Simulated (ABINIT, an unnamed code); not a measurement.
Two runs on Cl (Cmce).

```xyz
4
Lattice="3.1450 -2.2500 0.0000 3.1450 2.2500 0.0000 0.0000 0.0000 8.2100" Properties=species:S:1:pos:R:3 pbc="T T T"
Cl    3.1450   -1.6650    0.8210
Cl    3.1450   -0.5850    4.9260
Cl    3.1450    1.6650    7.3890
Cl    3.1450    0.5850    3.2840
```

The cell and positions come from the Crystallography Open Database and are kept as given unless a step says otherwise.

The first (ABINIT, G0W0 on PBE, norm-conserving files, 4×4×1 mesh, 91 bands, screening to 114.3 eV, Godby-Needs plasmon pole) moved the gap on the mesh from 2.47 eV to 5.71 eV.

What gap does the second give (ABINIT, G0W0 on PBE, norm-conserving files, 4×4×1 mesh, 91 bands, screening to 114.3 eV, Hybertsen-Louie plasmon pole)?

5.79 eV, that is +0.09 eV from the first. These two treatments agree here; that need not hold for other pole counts or grids.

In the G0W0 run levels were corrected at 2 k points alone, so a gap called «on the mesh» is the least over those, and an edge elsewhere would be missed.

The 4×4×1 mesh is coarse for this cell, which bears on the long-range parts of exchange and screening.

Wall times in the study that this comes from, which may hold more runs than are used here (ABINIT, PBE, Cl, 4 atoms, cutoff 25 Ha), all on 4 MPI ranks of Intel Xeon Platinum 8488C (Sapphire Rapids), shared host:

| run | k-mesh | bands | screening cutoff | frequencies | runs | wall time |
| --- | --- | --- | --- | --- | --- | --- |
| SCF | 6×6×4 | – | – | – | 1 | 28 s |
| states at fixed density | 4×4×1 | 222 | – | – | 1 | 83 s |
| screening | 4×4×1 | 91 | 4.2 Ha | plasmon pole | 1 | 21 s |
| G0W0 self-energy | 4×4×1 | 91 | 4.2 Ha | plasmon pole | 2 | 7.7 to 7.8 s each |

Each time is that of one step. Some steps read the files of earlier runs, which need not all be listed here.

[Paths, hosts, dates, memory and timing lines, banners, echoed tables and standing remarks are left out of the program output.]

[Logs are printed without paths, hosts, clocks, repeated set-up lines and the standing remarks that a program may print on its own settings, such as how far it seeks lower states.]

[Runs of the session that timed out or met a known fault of the program may be left out.]

[Hosts, paths, dates, database ids (printed as entryN), source tags and the programs' standing remarks are cut or masked in the printed files.]

[G0W0 gaps are taken among the corrected bands and points alone; a level outside them can change the order at an edge.]

[Where the unnamed code stands beside ABINIT at settings called matched, ABINIT's density can come from a denser mesh and the files from another edition; pairs whose starting gaps differed by over 0.03 eV were left out, so agreement reads better than it is.]
